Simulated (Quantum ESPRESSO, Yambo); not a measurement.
A series of runs on Si3N4 (Fd-3m).

Symmetry: Fd-3m, No. 227, cubic system. Conventional cell: a = 7.787 Å, b = 7.787 Å, c = 7.787 Å, α = 90.00°, β = 90.00°, γ = 90.00°. Nearest to Si lie 6 N at 1.89 Å. Nearest to Si lie 4 N at 1.79 Å. Nearest to N lie 4 Si at 1.79 to 1.89 Å. Farther neighbours and most contacts between anions are not listed.

```xyz
14
Lattice="0.0000 3.8937 3.8937 3.8937 0.0000 3.8937 3.8937 3.8937 0.0000" Properties=species:S:1:pos:R:3 pbc="T T T"
Si    2.9203    2.9203    0.9734
Si    2.9203    0.9734    2.9203
Si    0.9734    2.9203    2.9203
Si    0.9734    0.9734    0.9734
Si    5.8406    5.8406    5.8406
Si    3.8937    3.8937    3.8937
N     2.8624    2.8624    2.8624
N     6.8719    4.8092    4.8092
N     4.8092    4.8092    6.8719
N     4.8092    6.8719    4.8092
N     4.9251    4.9251    2.8624
N     4.9251    2.8624    4.9251
N     6.8719    6.8719    6.8719
N     2.8624    4.9251    4.9251
```

The cell and positions are those that the Materials Project relaxed with its own functionals (PBE, PBE+U or r2SCAN), kept fixed. This is not the form that Si3N4 usually takes at ambient conditions.

G0W0 on PBE (4×4×4 mesh, Godby-Needs plasmon pole) with the screening cutoff raised and the other setting held. Program: Yambo 5.3.0.

| run | 1000 × cutoff^(−3/2) (eV^(−3/2)) | G0W0 gap (eV) |
| --- | --- | --- |
| 121 bands, screening to 204.1 eV | 0.343 | 4.361 |
| 121 bands, screening to 163.3 eV | 0.4792 | 4.357 |
| 121 bands, screening to 129.3 eV | 0.6801 | 4.356 |
| 121 bands, screening to 40.8 eV | 3.837 | 4.218 |

**Question.** Fit the values against 1000 × cutoff^(−3/2) by a straight line and predict the withheld run, 121 bands, screening to 68 eV (1000 × cutoff^(−3/2) = 1.783). How good is the prediction?

Least squares: the means are x = 1.335 and y = 4.323 eV; Σ(x − x̄)(y − ȳ) = -0.35 and Σ(x − x̄)² = 8.406, so the slope is -0.04164.

G0W0: 4.378 −0.0416 x eV, with an r.m.s. residual of 0.003 eV. It predicts 4.304 eV; the run gave 4.278 eV, a miss of −0.026 eV, 18 % of the range of the series. The form is too simple for this series: the cheapest rung is not yet where the law holds.

An intercept here is a limit in this one setting alone. Bands and cutoff are coupled, so one setting never gives the basis limit.

Limits: not at the basis limit.

Measured cost of this study's runs, whether or not they are used above (PBE, Si3N4, 14 atoms, k-mesh 4×4×4, cutoff 72 Ry), on shared hosts:

| program | run | bands | hardware | wall time |
| --- | --- | --- | --- | --- |
| Quantum ESPRESSO's pw.x | SCF | – | 8 MPI ranks of Arm Neoverse V2 | 11 s |
| Quantum ESPRESSO's pw.x | states at fixed density | 384 | 8 MPI ranks of Arm Neoverse V2 | 55 s |

Each time is that of one step. Some steps read the files of earlier runs, which need not all be listed here.

[Paths, hosts, dates, memory and timing lines, banners, echoed tables and standing remarks are left out of the program output.]

[Logs are printed without paths, hosts, clocks, repeated set-up lines and the standing remarks that a program may print on its own settings, such as how far it seeks lower states.]

[Runs of the session that timed out or met a known fault of the program may be left out.]

[Hosts, paths, dates, database ids (printed as entryN), source tags and the programs' standing remarks are cut or masked in the printed files.]

[This study's Quantum ESPRESSO runs used version 7.5.]
